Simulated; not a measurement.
# Strain and the band edges of HfO2

Aim: how do the band edges of HfO2 move and split under small strains? The cell was relaxed beforehand at this level; its volume lies 0.5 % over that of the starting entry.

Method: DFT PBEsol, scalar-relativistic, plane waves, PAW; PAW set soft_1.

Report form: the programs' logs are mostly left out.

### Step 1. The structure

The structure is tetragonal, space group P-42_1m (No. 113). The conventional cell has a = 5.134 Å, b = 5.134 Å, c = 4.893 Å, α = 90.00°, β = 90.00°, γ = 90.00°. Nearest to Hf lie 7 O at 2.00 to 2.20 Å. Nearest to O lie 4 Hf at 2.16 to 2.19 Å. Nearest to O lie 4 Hf at 2.14 Å. O has 3 Hf at 2.00 to 2.20 Å nearest. Farther neighbours and most contacts between anions are not listed. That group holds within 0.01 Å; judged at 0.001 Å it is P2_12_12 (No. 18).

### Step 2. Tight relaxation

The runs that follow take small differences, which need a base closer to rest than an ordinary relaxation gives.

input.yaml reads:

```yaml
crystal:
  lattice:
    - [5.1318399643, 0.0, 0.0]
    - [0.0, 5.1355079832, 0.0]
    - [0.0, 0.0, 4.892763294]
  atoms:
    - { symbol: Hf, position: [0.2798438917, 0.2800127288, 0.728178263] }
    - { symbol: Hf, position: [0.7798438917, 0.2199872712, 0.271821737] }
    - { symbol: Hf, position: [0.7201561083, 0.7199872712, 0.728178263] }
    - { symbol: Hf, position: [0.2201561083, 0.7800127288, 0.271821737] }
    - { symbol: O, position: [0.5, 0.5, 0.4221309472] }
    - { symbol: O, position: [0.0, 0.0, 0.5778690528] }
    - { symbol: O, position: [0.5, 0.0, 0.5004305649] }
    - { symbol: O, position: [0.0, 0.5, 0.4995694351] }
    - { symbol: O, position: [0.324776106, 0.6743344907, 0.8937398009] }
    - { symbol: O, position: [0.824776106, 0.8256655093, 0.1062601991] }
    - { symbol: O, position: [0.675223894, 0.3256655093, 0.8937398009] }
    - { symbol: O, position: [0.175223894, 0.1743344907, 0.1062601991] }
kpoints:
  mp_grid: { grid: [4, 4, 4] }
hamiltonian:
  xc: pbesol
  pseudopotentials: { kind: paw, paw: { folder: soft_1 }, xc_functional: pbe }
scf:
  occupations: { method: fixed }
output:
  forces: true
  stress: true
  eigenvalues: true
basis:
  ecutwfc: 600.0
relax:
  adjacent_minimum: "off"
  f_tol: 0.001
  max_steps: 60
  cell: { stress_tol: 0.01 }
```

Started as:

```console
$ dft run input.yaml --threads 8 --pin off --max-ram 16384MiB --backend cpu --events-out ev --progress --plain --runs-dir out
```

Wall time 26 s (8 threads of Arm Neoverse V1, shared host); peak memory 1.2 GiB; 3.3 min of CPU time.

Little changed from the start: no atom moved by 0.005 Å and no cell edge by 0.1 %.

A gap read on the k-mesh alone can miss the band edges.

Numbers from this step:

```yaml
free_energy: -66903.4076 eV
pressure: -8.23e-4 GPa
energy_per_atom: -5575.2840 eV
volume_per_atom: 10.75 Å³/atom
vbm_k: 0, 0, -0.5
cbm_k: 0, 0, -0.5
gap_on_the_ground_state_mesh: 3.697 eV
direct_gap_on_the_ground_state_mesh: 3.697 eV
```

### Step 3. Effective masses

Central differences along 13 directions give the curvature at each extremum. Two step lengths are used, which the caption names.

input.yaml reads:

```yaml
crystal:
  lattice:
    - [5.1319864902, 0.0, 0.0]
    - [0.0, 5.135450207, 0.0]
    - [0.0, 0.0, 4.8927443787]
  atoms:
    - { symbol: Hf, position: [0.279838828, 0.2800112012, 0.7281716706] }
    - { symbol: Hf, position: [0.779838828, 0.2199887988, 0.2718283294] }
    - { symbol: Hf, position: [0.720161172, 0.7199887988, 0.7281716706] }
    - { symbol: Hf, position: [0.220161172, 0.7800112012, 0.2718283294] }
    - { symbol: O, position: [0.5, 0.5, 0.4221265368] }
    - { symbol: O, position: [0.0, 0.0, 0.5778734632] }
    - { symbol: O, position: [0.5, 0.0, 0.5004284616] }
    - { symbol: O, position: [0.0, 0.5, 0.4995715384] }
    - { symbol: O, position: [0.3247906308, 0.6743387127, 0.8937380673] }
    - { symbol: O, position: [0.8247906308, 0.8256612873, 0.1062619327] }
    - { symbol: O, position: [0.6752093692, 0.3256612873, 0.8937380673] }
    - { symbol: O, position: [0.1752093692, 0.1743387127, 0.1062619327] }
kpoints:
  mp_grid: { grid: [4, 4, 4] }
hamiltonian:
  xc: pbesol
  pseudopotentials: { kind: paw, paw: { folder: soft_1 }, xc_functional: pbe }
scf:
  occupations: { method: gaussian, width: 0.01 }
  n_extra_bands: 18
output:
  eigenvalues: true
  eigenstates:
    kpoints:
      - [0.0, 0.0, -0.5]
      - [0.006534248, 0.0, -0.5]
      - [0.0, 0.006538658, -0.5]
      - [0.0, 0.0, -0.493770364]
      - [0.004620411, 0.00462353, -0.5]
      - [0.004620411, -0.00462353, -0.5]
      - [0.004620411, 0.0, -0.495594982]
      - [0.004620411, 0.0, -0.504405018]
      [... 204 more points cut here ...]
basis:
  ecutwfc: 600.0
checkpoint:
  read: start.run
  write: ck
  compress: false
  write_wavefunctions: false
  write_every: 100000
```

It took 81 s on 8 threads; peak memory 2.6 GiB.

This step gave:

```
gap                             : 3.697 eV
least direct gap at the extrema : 3.697 eV
```

Principal masses from central differences at 0.008 and 0.03 1/Å; none where several bands meet, where no mass tensor could be fitted or where the gap at the point is too small for a parabola. Band extrema:

```
      band  point  k1  k2    k3  valleys in the zone  degeneracy  E - E_VBM (eV)  direct gap there (eV)  m1 (m_e)  m2 (m_e)  m3 (m_e)  DOS mass of one valley (m_e)  conductivity mass (m_e)  non-parabolicity (1/eV)
conduction      Z   0   0  -0.5                    1           1           3.697                  3.697     0.731     0.732      1.18                         0.858                    0.838                        -
conduction      Γ   0   0     0                    1           1           3.983                   4.12     0.618      1.87      1.88                           1.3                     1.12                        -
   valence      Z   0   0  -0.5                    1           2               0                  3.697         -         -         -                             -                        -                        -
   valence      Γ   0   0     0                    1           2         -0.1365                   4.12         -         -         -                             -                        -                        -
```

The refined gap is 3.697 eV, within a few meV of the value on the ground-state mesh. Spin–orbit coupling is left out, and with these heavy atoms it can move the edges and change the masses.

### Step 4. Strained cell: uniform, +0.5 %

Uniform scaling of the cell gives the volume potentials and the stiffness against it.

The cell differs from the one that the last finished run ended in (a 5.132 → 5.158 Å, b 5.135 → 5.161 Å, c 4.893 → 4.917 Å).

Changes to input.yaml since step 3:

```diff
@@ -2,5 +2,5 @@
   lattice:
-    - [5.1319864902, 0.0, 0.0]
-    - [0.0, 5.135450207, 0.0]
-    - [0.0, 0.0, 4.8927443787]
+    - [5.1576464227, 0.0, 0.0]
+    - [0.0, 5.161127458, 0.0]
+    - [0.0, 0.0, 4.9172081005]
   atoms:
@@ -25,23 +25,15 @@
   occupations: { method: gaussian, width: 0.01 }
-  n_extra_bands: 18
+  n_extra_bands: 12
 output:
+  forces: true
+  stress: true
   eigenvalues: true
-  eigenstates:
-    kpoints:
-      - [0.0, 0.0, -0.5]
-      - [0.006534248, 0.0, -0.5]
-      - [0.0, 0.006538658, -0.5]
-      - [0.0, 0.0, -0.493770364]
-      - [0.004620411, 0.00462353, -0.5]
-      - [0.004620411, -0.00462353, -0.5]
-      - [0.004620411, 0.0, -0.495594982]
-      - [0.004620411, 0.0, -0.504405018]
-      [... 204 more points cut here ...]
+  eigenstates: { kpoints: [[0.0, 0.0, 0.5], [0.0, 0.0, 0.0], [0.0, 0.0, 0.5]] }
+  write_potential: true
+  volumetric_format: npy
 basis:
   ecutwfc: 600.0
-checkpoint:
-  read: start.run
-  write: ck
-  compress: false
-  write_wavefunctions: false
-  write_every: 100000
+relax:
+  adjacent_minimum: "off"
+  f_tol: 0.002
+  max_steps: 30
```

Run time: 51 s. Hardware: 8 threads; peak memory 1.2 GiB; 6.5 min of CPU time.

Step by step:

```
step  energy less that of the first step (eV)  largest force component (eV/Å)
   1                                   0.0000                          0.0924
   2                                  -0.0018                          0.0689
   3                                  -0.0030                          0.0523
   4                                  -0.0032                          0.0063
   5                                  -0.0032                          0.0062
   6                                  -0.0032                          0.0017
```

Forces are held to the 4 operations that the run works with; a distortion that breaks them can't arise in this run.

The atoms that moved most (Å):

```
atom      dx      dy      dz  length
 O11  -0.004   0.005   0.009   0.011
  O9   0.004  -0.005   0.009   0.011
 O12  -0.004  -0.005  -0.009   0.011
 O10   0.004   0.005  -0.009   0.011
  O6   0.000   0.000  -0.008   0.008
  O5   0.000   0.000   0.008   0.008
```

The relaxed structure:

```xyz
12
Lattice="5.1576 0.0000 0.0000 0.0000 5.1611 0.0000 0.0000 0.0000 4.9172" Properties=species:S:1:pos:R:3 pbc="T T T"
Hf    1.4454    1.4472    3.5805
Hf    4.0242    1.1333    1.3367
Hf    3.7122    3.7139    3.5805
Hf    1.1334    4.0278    1.3367
O     2.5788    2.5806    2.0840
O     0.0000    0.0000    2.8332
O     2.5788    0.0000    2.4606
O     0.0000    2.5806    2.4566
O     1.6796    3.4758    4.4037
O     4.2584    4.2659    0.5135
O     3.4780    1.6853    4.4037
O     0.8992    0.8952    0.5135
```

From the run's Fermi level; bands 1 to 76 are filled. Levels at the listed points:

```
k1  k2   k3  band 74 (eV)  band 75 (eV)  band 76 (eV)  band 77 (eV)  band 78 (eV)  band 79 (eV)
 0   0  0.5        -2.572         -1.84        -1.838         1.838         2.879         3.594
 0   0    0         -2.03         -1.97         -1.97         2.095         2.624         3.076
 0   0  0.5        -2.572         -1.84        -1.838         1.838         2.879         3.594
```

The pressure is -3.31 GPa.

### Step 5. Strained cell: uniform, -0.5 %

The opposite sign, so that central differences cancel the even orders.

The cell differs from the one that the last finished run ended in (a 5.158 → 5.106 Å, b 5.161 → 5.110 Å, c 4.917 → 4.868 Å).

Changes to input.yaml since step 4:

```diff
@@ -2,5 +2,5 @@
   lattice:
-    - [5.1576464227, 0.0, 0.0]
-    - [0.0, 5.161127458, 0.0]
-    - [0.0, 0.0, 4.9172081005]
+    - [5.1063265578, 0.0, 0.0]
+    - [0.0, 5.109772956, 0.0]
+    - [0.0, 0.0, 4.8682806568]
   atoms:
```

Wall time 48 s (8 threads); peak memory 1.2 GiB.

Relaxation path:

```
step  energy less that of the first step (eV)  largest force component (eV/Å)
   1                                   0.0000                          0.0969
   2                                  -0.0021                          0.0642
   3                                  -0.0031                          0.0448
   4                                  -0.0032                          0.0055
   5                                  -0.0032                          0.0053
   6                                  -0.0033                          0.0015
```

The run keeps the 4 symmetry operations that it works with, so distortions that break them were not tested.

The atoms that moved most (Å):

```
atom      dx      dy      dz  length
 O10  -0.004  -0.005   0.009   0.011
 O12   0.004   0.005   0.009   0.011
  O9  -0.004   0.005  -0.009   0.011
 O11   0.004  -0.005  -0.009   0.011
  O6   0.000   0.000   0.008   0.008
  O5   0.000   0.000  -0.008   0.008
```

Final coordinates:

```
Hf O
1.0
     5.10633    0.00000    0.00000
     0.00000    5.10977    0.00000
     0.00000    0.00000    4.86828
Hf O
4 8
Cartesian
  1.4272 1.4289 3.5451
  3.9804 1.1260 1.3232
  3.6791 3.6809 3.5451
  1.1260 3.9838 1.3232
  2.5532 2.5549 2.0473
  0.0000 0.0000 2.8210
  2.5532 0.0000 2.4359
  0.0000 2.5549 2.4324
  1.6543 3.4508 4.3421
  4.2075 4.2139 0.5262
  3.4520 1.6590 4.3421
  0.8989 0.8959 0.5262
```

From the run's Fermi level; bands 1 to 76 are filled. Levels at the listed points:

```
k1  k2   k3  band 74 (eV)  band 75 (eV)  band 76 (eV)  band 77 (eV)  band 78 (eV)  band 79 (eV)
 0   0  0.5        -2.567         -1.86        -1.859         1.859          2.96         3.727
 0   0    0        -2.021            -2        -1.999         2.174         2.678         3.153
 0   0  0.5        -2.567         -1.86        -1.859         1.859          2.96         3.727
```

The pressure is 3.55 GPa.

From the first step to the last the energy fell by 0.003 eV, and the largest move was 0.011 Å (O10 and 3 other atoms alike).

### Step 6. Strained cell: along x, +0.5 %

A stretch along x gives the potentials and stresses for that axis.

The cell differs from the one that the last finished run ended in (a 5.106 → 5.158 Å, b 5.110 → 5.135 Å, c 4.868 → 4.893 Å).

Changes to input.yaml since step 5:

```diff
@@ -2,5 +2,5 @@
   lattice:
-    - [5.1063265578, 0.0, 0.0]
-    - [0.0, 5.109772956, 0.0]
-    - [0.0, 0.0, 4.8682806568]
+    - [5.1576464227, 0.0, 0.0]
+    - [0.0, 5.135450207, 0.0]
+    - [0.0, 0.0, 4.8927443787]
   atoms:
```

Elapsed: 43 s, on 8 threads; peak memory 1.2 GiB.

Relaxation path:

```
step  energy less that of the first step (eV)  largest force component (eV/Å)
   1                                   0.0000                          0.0334
   2                                  -0.0002                          0.0369
   3                                  -0.0005                          0.0147
   4                                  -0.0010                          0.0084
   5                                  -0.0013                          0.0008
```

Forces are held to the 4 operations that the run works with; a distortion that breaks them can't arise in this run.

The atoms that moved most (Å):

```
atom      dx      dy      dz  length
 O11  -0.016  -0.012   0.003   0.020
 O10   0.016  -0.012  -0.003   0.020
 O12  -0.016   0.012  -0.003   0.020
  O9   0.016   0.012   0.003   0.020
  O7   0.000   0.000  -0.013   0.013
  O8   0.000   0.000   0.013   0.013
```

The relaxed structure:

```xyz
12
Lattice="5.1576 0.0000 0.0000 0.0000 5.1355 0.0000 0.0000 0.0000 4.8927" Properties=species:S:1:pos:R:3 pbc="T T T"
Hf    1.4471    1.4364    3.5618
Hf    4.0259    1.1314    1.3310
Hf    3.7105    3.6991    3.5618
Hf    1.1317    4.0041    1.3310
O     2.5788    2.5677    2.0664
O     0.0000    0.0000    2.8264
O     2.5788    0.0000    2.4356
O     0.0000    2.5677    2.4572
O     1.6912    3.4751    4.3754
O     4.2700    4.2281    0.5174
O     3.4665    1.6604    4.3754
O     0.8876    0.9073    0.5174
```

From the run's Fermi level; bands 1 to 76 are filled. Levels at the listed points:

```
k1  k2   k3  band 74 (eV)  band 75 (eV)  band 76 (eV)  band 77 (eV)  band 78 (eV)  band 79 (eV)
 0   0  0.5        -2.558        -1.846        -1.841         1.841         2.915         3.626
 0   0    0        -2.014        -1.984        -1.978         2.133         2.644         3.107
 0   0  0.5        -2.558        -1.846        -1.841         1.841         2.915         3.626
```

### Step 7. Strained cell: along x, -0.5 %

The cell differs from the one that the last finished run ended in (a 5.158 → 5.106 Å).

Changes to input.yaml since step 6:

```diff
@@ -2,3 +2,3 @@
   lattice:
-    - [5.1576464227, 0.0, 0.0]
+    - [5.1063265578, 0.0, 0.0]
     - [0.0, 5.135450207, 0.0]
```

Elapsed: 49 s, on 8 threads; peak memory 1.2 GiB; 6.2 min of CPU time.

Relaxation path:

```
step  energy less that of the first step (eV)  largest force component (eV/Å)
   1                                   0.0000                          0.0365
   2                                  -0.0003                          0.0365
   3                                  -0.0006                          0.0151
   4                                  -0.0012                          0.0080
   5                                  -0.0013                          0.0010
   6                                  -0.0013                          0.0010
```

Forces are held to the 4 operations that the run works with; a distortion that breaks them can't arise in this run.

The atoms that moved most (Å):

```
atom      dx      dy      dz  length
 O12   0.015  -0.011   0.002   0.019
  O9  -0.015  -0.011  -0.002   0.019
 O10  -0.015   0.011   0.002   0.019
 O11   0.015   0.011  -0.002   0.019
  O7   0.000   0.000   0.012   0.012
  O8   0.000   0.000  -0.012   0.012
```

Final coordinates:

```cif
data_structure
_symmetry_space_group_name_H-M 'P 1'
_symmetry_Int_Tables_number 1
_cell_length_a 5.1063
_cell_length_b 5.1355
_cell_length_c 4.8927
_cell_angle_alpha 90.000
_cell_angle_beta 90.000
_cell_angle_gamma 90.000
_cell_volume 128.30
loop_
_atom_site_label
_atom_site_type_symbol
_atom_site_fract_x
_atom_site_fract_y
_atom_site_fract_z
_atom_site_occupancy
Hf1 Hf 0.27907 0.28024 0.72837 1
Hf2 Hf 0.77907 0.21976 0.27163 1
Hf3 Hf 0.72093 0.71976 0.72837 1
Hf4 Hf 0.22093 0.78024 0.27163 1
O5 O 0.50000 0.50000 0.42200 1
O6 O 0.00000 0.00000 0.57800 1
O7 O 0.50000 0.00000 0.50291 1
O8 O 0.00000 0.50000 0.49709 1
O9 O 0.32179 0.67224 0.89323 1
O10 O 0.82179 0.82776 0.10677 1
O11 O 0.67821 0.32776 0.89323 1
O12 O 0.17821 0.17224 0.10677 1
```

From the run's Fermi level; bands 1 to 76 are filled. Levels at the listed points:

```
k1  k2   k3  band 74 (eV)  band 75 (eV)  band 76 (eV)  band 77 (eV)  band 78 (eV)  band 79 (eV)
 0   0  0.5        -2.548        -1.864        -1.856         1.856         2.925         3.676
 0   0    0        -2.042        -1.998         -1.99         2.134         2.661         3.122
 0   0  0.5        -2.548        -1.864        -1.856         1.856         2.925         3.676
```

### Step 8. Strained cell: along y, +0.5 %

A stretch along y gives the potentials and stresses for that axis.

The cell differs from the one that the last finished run ended in (a 5.106 → 5.132 Å, b 5.135 → 5.161 Å).

Changes to input.yaml since step 7:

```diff
@@ -2,4 +2,4 @@
   lattice:
-    - [5.1063265578, 0.0, 0.0]
-    - [0.0, 5.135450207, 0.0]
+    - [5.1319864902, 0.0, 0.0]
+    - [0.0, 5.161127458, 0.0]
     - [0.0, 0.0, 4.8927443787]
```

It took 43 s on 8 threads; peak memory 1.2 GiB.

From the run's Fermi level; bands 1 to 76 are filled. Levels at the listed points:

```
k1  k2   k3  band 74 (eV)  band 75 (eV)  band 76 (eV)  band 77 (eV)  band 78 (eV)  band 79 (eV)
 0   0  0.5        -2.553        -1.848        -1.841         1.841         2.915         3.624
 0   0    0        -2.016        -1.985        -1.979         2.132         2.645         3.107
 0   0  0.5        -2.553        -1.848        -1.841         1.841         2.915         3.624
```

### Step 9. Strained cell: along y, -0.5 %

The cell differs from the one that the last finished run ended in (b 5.161 → 5.110 Å).

Changes to input.yaml since step 8:

```diff
@@ -3,3 +3,3 @@
     - [5.1319864902, 0.0, 0.0]
-    - [0.0, 5.161127458, 0.0]
+    - [0.0, 5.109772956, 0.0]
     - [0.0, 0.0, 4.8927443787]
```

Wall time 51 s (8 threads); peak memory 1.2 GiB; 6.5 min of CPU time.

From the run's Fermi level; bands 1 to 76 are filled. Levels at the listed points:

```
k1  k2   k3  band 74 (eV)  band 75 (eV)  band 76 (eV)  band 77 (eV)  band 78 (eV)  band 79 (eV)
 0   0  0.5        -2.553        -1.862        -1.856         1.856         2.925         3.681
 0   0    0        -2.041        -1.996        -1.991         2.134          2.66         3.122
 0   0  0.5        -2.553        -1.862        -1.856         1.856         2.925         3.681
```

### Step 10. Strained cell: along z, +0.5 %

A stretch along z gives the potentials and stresses for that axis.

The cell differs from the one that the last finished run ended in (b 5.110 → 5.135 Å, c 4.893 → 4.917 Å).

Changes to input.yaml since step 9:

```diff
@@ -3,4 +3,4 @@
     - [5.1319864902, 0.0, 0.0]
-    - [0.0, 5.109772956, 0.0]
-    - [0.0, 0.0, 4.8927443787]
+    - [0.0, 5.135450207, 0.0]
+    - [0.0, 0.0, 4.9172081005]
   atoms:
```

It took 35 s on 8 threads; peak memory 1.2 GiB.

From the run's Fermi level; bands 1 to 76 are filled. Levels at the listed points:

```
k1  k2   k3  band 74 (eV)  band 75 (eV)  band 76 (eV)  band 77 (eV)  band 78 (eV)  band 79 (eV)
 0   0  0.5        -2.567        -1.855        -1.854         1.854          2.89         3.638
 0   0    0        -2.056        -1.982        -1.982         2.097          2.64         3.091
 0   0  0.5        -2.567        -1.855        -1.854         1.854          2.89         3.638
```

(Part 1 of 2 ends here.)

[Launcher and loader lines and one remark on files are left out of these logs.]

[Logs are printed without paths, hosts, clocks, repeated set-up lines and the standing remarks that a program may print on its own settings, such as how far it seeks lower states.]

[Hosts, paths, dates, database ids (printed as entryN), source tags and the programs' standing remarks are cut or masked in the printed files.]
